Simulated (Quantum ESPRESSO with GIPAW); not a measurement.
# 17O assignment in MgH12Br2O6

The values are calculated: DFT, PBEsol, plane-wave PAW (pslibrary 1.0.0 recipes), scalar-relativistic, GIPAW shieldings (Quantum ESPRESSO with GIPAW, a patched development version). Shieldings are without the macroscopic shape term, which is common to all sites.

```cif
data_structure
_symmetry_space_group_name_H-M 'P 1'
_symmetry_Int_Tables_number 1
_cell_length_a 6.4956
_cell_length_b 6.4956
_cell_length_c 6.3026
_cell_angle_alpha 92.971
_cell_angle_beta 92.971
_cell_angle_gamma 71.123
_cell_volume 251.11
loop_
_atom_site_label
_atom_site_type_symbol
_atom_site_fract_x
_atom_site_fract_y
_atom_site_fract_z
_atom_site_occupancy
Br1 Br 0.18076 0.18076 0.38169 1
Br2 Br 0.81924 0.81924 0.61831 1
Mg3 Mg 0.50000 0.50000 0.00000 1
O4 O 0.73419 0.33999 0.78115 1
O5 O 0.33999 0.73419 0.78115 1
O6 O 0.26581 0.66001 0.21885 1
O7 O 0.66001 0.26581 0.21885 1
O8 O 0.30934 0.30934 0.89905 1
O9 O 0.69066 0.69066 0.10095 1
H10 H 0.24333 0.24333 0.00240 1
H11 H 0.75667 0.75667 0.99760 1
H12 H 0.80436 0.41277 0.68932 1
H13 H 0.41277 0.80436 0.68932 1
H14 H 0.19564 0.58723 0.31068 1
H15 H 0.58723 0.19564 0.31068 1
H16 H 0.76581 0.18685 0.72842 1
H17 H 0.18685 0.76581 0.72842 1
H18 H 0.23419 0.81315 0.27158 1
H19 H 0.81315 0.23419 0.27158 1
H20 H 0.26855 0.26855 0.75374 1
H21 H 0.73145 0.73145 0.24626 1
```

The cell is a computed entry of the Materials Project. The coordinates shown are those after relaxation (atoms relaxed).

The O sites:

| site | atom no. | atoms in cell | site symmetry | surroundings | bonds (Å) |
| --- | --- | --- | --- | --- | --- |
| O(1) | 4 | 4 | 1 | water; 3 neighbours | 0.98 to 2.08 |
| O(2) | 8 | 2 | m | water; 3 neighbours | 0.98 to 2.07 |

The lines to be assigned:

| line | σ_iso (ppm) | relative area | span (ppm) | skew |
| --- | --- | --- | --- | --- |
| A | 254.5 | 1 | 79.6 | 0.47 |
| B | 249.3 | 2 | 76.2 | 0.25 |

Assign each line to a crystallographic site.

The calculated assignment is A is O(2) (water; 3 neighbours); B is O(1) (water; 3 neighbours). The areas settle A and B, whose multiplicities are unique.

Measured cost of this study's runs, whether or not they are used above (PBEsol, MgH12Br2O6, 21 atoms, k-mesh 3×3×3, cutoff 65 Ry), all on 4 MPI ranks of Arm Neoverse V1, shared host:

| program | run | wall time |
| --- | --- | --- |
| Quantum ESPRESSO | SCF | 3.1 min |
| Quantum ESPRESSO's gipaw.x | NMR shieldings | 24 min |

Each time is that of one step. Some steps read the files of earlier runs, which need not all be listed here.

[Banner, clock, file and message-heading lines were taken out of the pw.x and gipaw.x logs.]

[Logs are printed without paths, hosts, clocks, repeated set-up lines and the standing remarks that a program may print on its own settings, such as how far it seeks lower states.]

[Hosts, paths, dates, database ids (printed as entryN), source tags and the programs' standing remarks are cut or masked in the printed files.]

[This study's Quantum ESPRESSO runs used a patched development version (8.0dev).]
